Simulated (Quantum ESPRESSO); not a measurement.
# Angle-resolved view of monolayer H-MoSe2, part 5 of 11

Aim: the bands that angle-resolved photoemission would see on monolayer H-MoSe2, and the vacuum level.

From the literature, measured:
- Band energy, valence band maximum at K minus that at Gamma: 0.44 eV (micro-ARPES; exfoliated monolayer, graphene cap, graphite support; 110 K; Monolayer on graphite with graphene cap; analyzer energy resolution about 50 meV). “Determination of band offsets, hybridization, and exciton binding in 2D semiconductor heterostructures”, 2017, pmc:5298850.
- Spin–orbit splitting, valence band splitting at K: 180 meV (ARPES (earlier work); monolayer MoSe2; rounded literature value quoted for comparison). Quoted in “Electronic Structure, Surface Doping, and Optical Response in Epitaxial WSe2 Thin Films”, 2016, arxiv:1603.06308.
- Spin–orbit splitting, A-B splitting at K, earlier experiment: 180 meV (angle-resolved photoemission and absorption; quoted from earlier work; literature value quoted for comparison, from another sample; combines photoemission and absorption). Quoted in “Anomalous valley polarization in monolayer MoSe2”, 2015, arxiv:1503.08631.

Quantum ESPRESSO 7.5; DFT, PBE, plane waves, ultrasoft GBRV pseudopotentials, scalar-relativistic (the session's first sound run).

So far, gap on the k-mesh (eV): step 2 (the crystal that the slab is cut from: self-consistent run) 0.884.

## (6) Self-consistent run

The self-consistent run comes first.

Contents of scf.in:

```
&control
  calculation = 'scf'
  prefix = 'pes'
  outdir = './tmp'
  pseudo_dir = './pp'
  tprnfor = .true.
/
&system
  ibrav = 0
  nat = 3
  ntyp = 2
  ecutwfc = 40.0
  ecutrho = 200.0
  occupations = 'smearing'
  nbnd = 21
  smearing = 'fd'
  degauss = 0.00147
/
&electrons
  conv_thr = 3e-09
  mixing_beta = 0.3
  electron_maxstep = 120
  mixing_mode = 'local-TF'
/
ATOMIC_SPECIES
Se 78.9710 se_pbe_v1.uspp.F.UPF
Mo 95.9500 mo_pbe_v1.uspp.F.UPF
CELL_PARAMETERS angstrom
 3.287999720 0.000000000 0.000000000
 -1.643999860 2.847489960 0.000000000
 0.000000000 0.000000000 18.224997760
ATOMIC_POSITIONS crystal
Se 0.666666670 0.333333330 0.591757540
Mo 0.333333330 0.666666670 0.500000000
Se 0.666666670 0.333333330 0.408242460
K_POINTS automatic
12 12 1 0 0 0
```

Command:

```console
$ OMP_NUM_THREADS=1 mpirun -n 8 pw.x -nk 8 -in scf.in > scf.out
```

Log:

```text
[banner, memory and clock lines left out]
Program PWSCF v.7.5 starts

          URL

     Message from routine setup:
     using ibrav=0 with symmetry is DISCOURAGED, use correct ibrav instead

     G-vector sticks info

     bravais-lattice index     =            0
     lattice parameter (alat)  =       6.2134  a.u.
     unit-cell volume          =    1151.4844 (a.u.)^3
     number of atoms/cell      =            3
     number of atomic types    =            2
     number of electrons       =        26.00
     number of Kohn-Sham states=           21
     kinetic-energy cutoff     =      40.0000  Ry
     charge density cutoff     =     200.0000  Ry
     scf convergence threshold =      3.0E-09
     mixing beta               =       0.3000
     number of iterations used =            8  local-TF  mixing
     Exchange-correlation= SLA  PW   PBE  PBE
                           (   1   4   3   4   0   0   0)

     celldm(1)=   6.213419  celldm(2)=   0.000000  celldm(3)=   0.000000
     celldm(4)=   0.000000  celldm(5)=   0.000000  celldm(6)=   0.000000

     crystal axes: (cart. coord. in units of alat)
               a(1) = (   1.000000   0.000000   0.000000 )
               a(2) = (  -0.500000   0.866025   0.000000 )
               a(3) = (   0.000000   0.000000   5.542883 )

     reciprocal axes: (cart. coord. in units 2 pi/alat)
               b(1) = (  1.000000  0.577351 -0.000000 )
               b(2) = (  0.000000  1.154701  0.000000 )
               b(3) = (  0.000000 -0.000000  0.180412 )

     PseudoPot. # 1 for Se read from file:
     ./pp/se_pbe_v1.uspp.F.UPF
     Pseudo is Ultrasoft + core correction, Zval =  6.0
     Generated by new atomic code, or converted to UPF format
     Using radial grid of  877 points,  6 beta functions with:
                l(1) =   0
                l(2) =   0
                l(3) =   1
                l(4) =   1
                l(5) =   2
                l(6) =   2
     Q(r) pseudized with  8 coefficients,  rinner =    1.300   1.300   1.300
                                                       1.300   1.300

     PseudoPot. # 2 for Mo read from file:
     ./pp/mo_pbe_v1.uspp.F.UPF
     Pseudo is Ultrasoft + core correction, Zval = 14.0
     Generated by new atomic code, or converted to UPF format
     Using radial grid of  889 points,  6 beta functions with:
                l(1) =   0
                l(2) =   0
                l(3) =   1
                l(4) =   1
                l(5) =   2
                l(6) =   2
     Q(r) pseudized with  6 coefficients,  rinner =    1.000   1.000   1.000
                                                       1.000   1.000

     atomic species   valence    mass     pseudopotential
     Se                6.00    78.97100     Se( 1.00)
     Mo               14.00    95.95000     Mo( 1.00)

     12 Sym. Ops. (no inversion) found

   Cartesian axes

     site n.     atom                  positions (alat units)
         1        Se     tau(   1) = (   0.5000000   0.2886750   3.2800428  )
         2        Mo     tau(   2) = (  -0.0000000   0.5773500   2.7714415  )
         3        Se     tau(   3) = (   0.5000000   0.2886750   2.2628402  )

     number of k points=    19  Fermi-Dirac smearing, width (Ry)=  0.0015
                       cart. coord. in units 2pi/alat
        k(    1) = (   0.0000000   0.0000000   0.0000000), wk =   0.0138889
        k(    2) = (   0.0000000   0.0962251   0.0000000), wk =   0.0833333
        k(    3) = (   0.0000000   0.1924502   0.0000000), wk =   0.0833333
        k(    4) = (   0.0000000   0.2886753   0.0000000), wk =   0.0833333
        k(    5) = (   0.0000000   0.3849004   0.0000000), wk =   0.0833333
        k(    6) = (   0.0000000   0.4811254   0.0000000), wk =   0.0833333
        k(    7) = (   0.0000000  -0.5773505   0.0000000), wk =   0.0416667
        k(    8) = (   0.0833333   0.1443376   0.0000000), wk =   0.0833333
        k(    9) = (   0.0833333   0.2405627   0.0000000), wk =   0.1666667
        k(   10) = (   0.0833333   0.3367878   0.0000000), wk =   0.1666667
        k(   11) = (   0.0833333   0.4330129   0.0000000), wk =   0.1666667
        k(   12) = (   0.0833333   0.5292380   0.0000000), wk =   0.1666667
        k(   13) = (   0.1666667   0.2886753   0.0000000), wk =   0.0833333
        k(   14) = (   0.1666667   0.3849004   0.0000000), wk =   0.1666667
        k(   15) = (   0.1666667   0.4811254   0.0000000), wk =   0.1666667
        k(   16) = (   0.1666667   0.5773505   0.0000000), wk =   0.0833333
        k(   17) = (   0.2500000   0.4330129   0.0000000), wk =   0.0833333
        k(   18) = (   0.2500000   0.5292380   0.0000000), wk =   0.1666667
        k(   19) = (   0.3333333   0.5773505   0.0000000), wk =   0.0277778

     Dense  grid:    54731 G-vectors     FFT dimensions: (  27,  27, 160)

     Smooth grid:    39415 G-vectors     FFT dimensions: (  25,  25, 144)

     Initial potential from superposition of free atoms

     starting charge      25.9988, renormalised to      26.0000

     negative rho (up, down):  2.314E-03 0.000E+00
     Starting wfcs are   21 randomized atomic wfcs

     per-process dynamical memory:    53.8 Mb

     Self-consistent Calculation

     iteration #  1     ecut=    40.00 Ry     beta= 0.30
     Davidson diagonalization with overlap
     ethr =  1.00E-02,  avg # of iterations =  6.3

     Threshold (ethr) on eigenvalues was too large:
     Diagonalizing with lowered threshold

     Davidson diagonalization with overlap
     ethr =  8.48E-04,  avg # of iterations =  1.3

     negative rho (up, down):  1.205E-03 0.000E+00

     total energy              =    -226.71666741 Ry
     estimated scf accuracy    <       0.22710727 Ry

     iteration #  2     ecut=    40.00 Ry     beta= 0.30
     Davidson diagonalization with overlap
     ethr =  8.73E-04,  avg # of iterations =  1.4

     negative rho (up, down):  1.967E-04 0.000E+00

     total energy              =    -226.68986948 Ry
     estimated scf accuracy    <       0.12655326 Ry

     iteration #  3     ecut=    40.00 Ry     beta= 0.30
     Davidson diagonalization with overlap
     ethr =  4.87E-04,  avg # of iterations =  2.7

     negative rho (up, down):  5.674E-05 0.000E+00

     total energy              =    -226.69380591 Ry
     estimated scf accuracy    <       0.01671599 Ry

     iteration #  4     ecut=    40.00 Ry     beta= 0.30
     Davidson diagonalization with overlap
     ethr =  6.43E-05,  avg # of iterations =  5.1

     negative rho (up, down):  3.573E-05 0.000E+00

     total energy              =    -226.69467334 Ry
[...]
estimated scf accuracy    <       0.00106461 Ry

     iteration #  7     ecut=    40.00 Ry     beta= 0.30
     Davidson diagonalization with overlap
     ethr =  4.09E-06,  avg # of iterations =  3.6

     negative rho (up, down):  3.813E-03 0.000E+00

     total energy              =    -226.69365661 Ry
     estimated scf accuracy    <       0.00081213 Ry

     iteration #  8     ecut=    40.00 Ry     beta= 0.30
     Davidson diagonalization with overlap
     ethr =  3.12E-06,  avg # of iterations =  5.2

     negative rho (up, down):  3.083E-03 0.000E+00

     total energy              =    -226.69369073 Ry
     estimated scf accuracy    <       0.00022217 Ry

     iteration #  9     ecut=    40.00 Ry     beta= 0.30
     Davidson diagonalization with overlap
     ethr =  8.54E-07,  avg # of iterations =  1.8

     negative rho (up, down):  3.275E-03 0.000E+00

     total energy              =    -226.69380959 Ry
     estimated scf accuracy    <       0.00012214 Ry

     iteration # 10     ecut=    40.00 Ry     beta= 0.30
     Davidson diagonalization with overlap
     ethr =  4.70E-07,  avg # of iterations =  4.6

     negative rho (up, down):  2.849E-03 0.000E+00

     total energy              =    -226.69382629 Ry
     estimated scf accuracy    <       0.00001261 Ry

     iteration # 11     ecut=    40.00 Ry     beta= 0.30
     Davidson diagonalization with overlap
     ethr =  4.85E-08,  avg # of iterations =  5.3

     negative rho (up, down):  2.388E-03 0.000E+00

     total energy              =    -226.69383965 Ry
     estimated scf accuracy    <       0.00000277 Ry

     iteration # 12     ecut=    40.00 Ry     beta= 0.30
     Davidson diagonalization with overlap
     ethr =  1.06E-08,  avg # of iterations =  2.3

     negative rho (up, down):  2.389E-03 0.000E+00

     total energy              =    -226.69384036 Ry
     estimated scf accuracy    <       0.00000009 Ry

     iteration # 13     ecut=    40.00 Ry     beta= 0.30
     Davidson diagonalization with overlap
     ethr =  3.42E-10,  avg # of iterations =  3.6

     negative rho (up, down):  2.377E-03 0.000E+00

     total energy              =    -226.69384055 Ry
     estimated scf accuracy    <       0.00000002 Ry

     iteration # 14     ecut=    40.00 Ry     beta= 0.30
     Davidson diagonalization with overlap
     ethr =  8.05E-11,  avg # of iterations =  2.5

     negative rho (up, down):  2.382E-03 0.000E+00

     total energy              =    -226.69384054 Ry
     estimated scf accuracy    <          3.6E-09 Ry

     iteration # 15     ecut=    40.00 Ry     beta= 0.30
     Davidson diagonalization with overlap
     ethr =  1.38E-11,  avg # of iterations =  4.1

     negative rho (up, down):  2.381E-03 0.000E+00

     End of self-consistent calculation

          k = 0.0000 0.0000 0.0000 (  4941 PWs)   bands (ev):

   -60.6213 -34.7776 -34.5869 -34.5869 -14.0557 -13.0508  -5.2477  -1.8948
    -1.8948  -1.7014  -0.9005  -0.9005  -0.1194   3.1297   3.1297   3.3642
     3.3642   4.5178   4.9791   5.4547   6.5044

          k = 0.0000 0.0962 0.0000 (  4941 PWs)   bands (ev):

   -60.6196 -34.7739 -34.6050 -34.5911 -13.9595 -12.9975  -5.1292  -2.1442
    -1.9794  -1.7977  -1.0591  -0.7751  -0.1430   2.8496   2.9249   3.2166
     3.2746   4.6891   5.1156   5.6979   6.9138

          k = 0.0000 0.1925 0.0000 (  4899 PWs)   bands (ev):

   -60.6152 -34.7637 -34.6541 -34.6023 -13.6840 -12.8453  -4.8133  -2.7594
    -2.5187  -1.5263  -1.4356  -0.8183  -0.2879   2.2846   2.5723   2.8694
     3.5980   5.0826   5.5039   6.1288   7.7951

          k = 0.0000 0.2887 0.0000 (  4921 PWs)   bands (ev):

   -60.6091 -34.7496 -34.7204 -34.6177 -13.2709 -12.6187  -4.4904  -3.4386
    -3.1736  -1.8617  -1.1623  -1.1433  -0.6105   2.0309   2.5037   2.7788
     3.9168   5.6815   6.1144   6.6660   8.2047

          k = 0.0000 0.3849 0.0000 (  4925 PWs)   bands (ev):

   -60.6030 -34.7860 -34.7356 -34.6330 -12.7992 -12.3648  -4.7314  -3.8640
    -3.6447  -2.2230  -1.4919  -0.8078  -0.7574   2.1542   2.2582   3.2404
     4.1363   6.4378   6.8713   7.2975   7.4917

          k = 0.0000 0.4811 0.0000 (  4914 PWs)   bands (ev):

   -60.5986 -34.8336 -34.7253 -34.6442 -12.3993 -12.1563  -5.2675  -4.4029
    -3.6210  -2.4587  -1.6736  -0.6574  -0.4902   2.1740   2.4190   3.6337
     4.2501   6.2194   7.2990   7.4460   8.1201

          k = 0.0000-0.5774 0.0000 (  4924 PWs)   bands (ev):

   -60.5969 -34.8510 -34.7215 -34.6483 -12.2368 -12.0740  -5.4976  -4.6069
    -3.6341  -2.5401  -1.7279  -0.5081  -0.4004   2.1703   2.5749   3.7768
     4.2837   5.6950   7.5988   7.6610   8.3114

          k = 0.0833 0.1443 0.0000 (  4923 PWs)   bands (ev):

   -60.6166 -34.7669 -34.6376 -34.5997 -13.7736 -12.8947  -4.9098  -2.5653
    -2.3292  -1.6253  -1.4521  -0.6522  -0.2262   2.4418   2.5479   2.9375
     3.5297   4.9602   5.3782   6.0144   7.6058

          k = 0.0833 0.2406 0.0000 (  4915 PWs)   bands (ev):

[...]
3.8623   5.4566   5.8814   6.4972   8.0061

          k = 0.0833 0.3368 0.0000 (  4914 PWs)   bands (ev):

[...]
4.0984   6.1574   6.5807   7.1160   8.1472

          k = 0.0833 0.4330 0.0000 (  4921 PWs)   bands (ev):

[...]
4.1683   6.7571   7.2125   7.3622   7.8773

          k = 0.0833 0.5292 0.0000 (  4932 PWs)   bands (ev):

[...]
4.0567   5.9472   7.8609   7.9901   8.5259

          k = 0.1667 0.2887 0.0000 (  4922 PWs)   bands (ev):

[...]
4.1149   6.0629   6.4817   7.0719   8.5583

          k = 0.1667 0.3849 0.0000 (  4922 PWs)   bands (ev):

[...]
4.2357   6.8393   7.2421   7.6692   7.8988

          k = 0.1667 0.4811 0.0000 (  4921 PWs)   bands (ev):

[...]
4.2568   6.5600   7.9303   8.0391   8.6745

          k = 0.1667 0.5774 0.0000 (  4934 PWs)   bands (ev):

   -60.5955 -34.8294 -34.7183 -34.6894 -12.1209 -11.9952  -5.1232  -4.6878
    -3.5226  -2.7834  -2.0749  -1.7281  -0.0288   2.1032   2.8569   3.2827
     4.2468   6.0697   8.5301   8.6558   8.9554

          k = 0.2500 0.4330 0.0000 (  4924 PWs)   bands (ev):

   -60.5969 -34.8023 -34.7215 -34.6982 -12.2716 -12.0691  -4.7386  -4.4292
    -3.3117  -2.9606  -2.6087  -1.4645  -0.1970   2.0903   2.6730   2.8796
     4.3833   7.0741   7.7887   8.0158   8.3799

          k = 0.2500 0.5292 0.0000 (  4896 PWs)   bands (ev):

   -60.5947 -34.8057 -34.7244 -34.7164 -12.0538 -11.9479  -4.7556  -4.7165
    -3.4505  -2.9380  -2.8399  -1.7922   0.0610   1.9371   2.8874   3.0882
     4.5278   6.5468   7.7759   8.7234   9.1069

          k = 0.3333 0.5774 0.0000 (  4914 PWs)   bands (ev):

   -60.5939 -34.7862 -34.7550 -34.7145 -11.9756 -11.9007  -4.8659  -4.3512
    -3.7964  -3.1884  -2.7697  -1.9490   0.2185   1.7550   2.7722   3.3366
     4.6706   6.8241   7.0360   9.1327   9.8910

     the Fermi energy is     1.2269 ev

!    total energy              =    -226.69384055 Ry
     estimated scf accuracy    <          1.3E-10 Ry
     smearing contrib. (-TS)   =      -0.00000000 Ry
     internal energy E=F+TS    =    -226.69384055 Ry

     The total energy is F=E-TS. E is the sum of the following terms:
     one-electron contribution =    -884.44513633 Ry
     hartree contribution      =     443.92397106 Ry
     xc contribution           =     -78.83595369 Ry
     ewald contribution        =     292.66327841 Ry

     convergence has been achieved in  15 iterations

     negative rho (up, down):  2.381E-03 0.000E+00

     Forces acting on atoms (cartesian axes, Ry/au):

     atom    1 type  1   force =     0.00000000    0.00000000    0.00469913
     atom    2 type  2   force =    -0.00000000   -0.00000000    0.00000000
     atom    3 type  1   force =     0.00000000    0.00000000   -0.00469913

     Total force =     0.006646     Total SCF correction =     0.000006

     XML data file, charge density, pseudopotentials, collected wavefunctions

                                        0.00s GPU  (     201 calls)
```

It took 13 s on 8 MPI ranks of Arm Neoverse V1, shared host.

Numbers from this step:

| Quantity | Value |
| --- | --- |
| free energy | -3084.3268 eV |
| gap on the k-mesh | 1.536 eV |

## (7) Planar potential and vacuum level

pp.x writes the bare plus Hartree potential and average.x takes its planar mean, whose flat part in the vacuum is the vacuum level.

Contents of pp.in:

```
&inputpp
  prefix = 'pes'
  outdir = './tmp'
  filplot = 'v.dat'
  plot_num = 11
/
```

Contents of average.in:

```
1
v.dat
1.0
400
3
3.779
```

Command:

```console
$ OMP_NUM_THREADS=1 pp.x -in pp.in > pp.out
$ OMP_NUM_THREADS=1 average.x < average.in > average.out
```

Log:

```text
[banner, memory and clock lines left out]
Program POST-PROC v.7.5 starts

          URL

     ./tmp/pes.save/

     IMPORTANT: XC functional enforced from input :
     Exchange-correlation= PBE
                           (   1   4   3   4   0   0   0)
     Any further DFT definition will be discarded
     Please, verify this is what you really want

     G-vector sticks info

     negative rho (up, down):  2.381E-03 0.000E+00

     Calling punch_plot, plot_num =  11
     Writing data to file  v.dat
     Message from routine chdens:
     namelist plot not found or invalid, exiting
```

Elapsed: 1.9 s, on 1 MPI rank.

Numbers from this step:

```yaml
ionisation_potential_upper_face: 5.292 eV
upper_vacuum_level_less_the_lowest_empty_level_kohn_sham_affinity: 3.756 eV
ionisation_potential_lower_face: 5.292 eV
```

From the valence-band maximum. Planar mean, electrostatic potential against z:

z (Å), planar mean, electrostatic potential (eV) and a bar from the least value:
```
      0.0        5.3 ##############################
      0.5        5.3 ##############################
      1.0        5.3 ##############################
      1.5        5.3 ##############################
      2.0        5.3 ##############################
      2.5        5.3 ##############################
      3.0        5.3 ##############################
      3.5        5.3 ##############################
      4.0        5.3 ##############################
      4.5        5.3 ##############################
      5.0        5.3 ##############################
      5.5        5.1 ##############################
      6.0        4.6 #############################
      6.5        2.0 ###########################
      7.0       -8.2 ################
      7.5      -16.1 ########
      8.0       -7.3 #################
      8.5       -8.9 ################
      9.0      -24.2 
      9.5      -16.3 ########
     10.0       -4.9 ####################
     10.5      -13.2 ###########
     11.0      -13.9 ##########
     11.5       -1.1 #######################
     12.0        3.8 #############################
     12.5        5.0 ##############################
     13.0        5.2 ##############################
     13.5        5.3 ##############################
     14.0        5.3 ##############################
     14.5        5.3 ##############################
     15.0        5.3 ##############################
     15.5        5.3 ##############################
     16.0        5.3 ##############################
     16.5        5.3 ##############################
     17.0        5.3 ##############################
     17.5        5.3 ##############################
     18.0        5.3 ##############################
```

(Part 5 of 11 ends here.)

[Logs are printed without paths, hosts, clocks, repeated set-up lines and the standing remarks that a program may print on its own settings, such as how far it seeks lower states.]

[Hosts, paths, dates, database ids (printed as entryN), source tags and the programs' standing remarks are cut or masked in the printed files.]

[Maps of the electrostatic potential energy from the unnamed code leave out the sawtooth potential of an applied field or a dipole correction, so their vacuum need not be flat; work functions include it.]
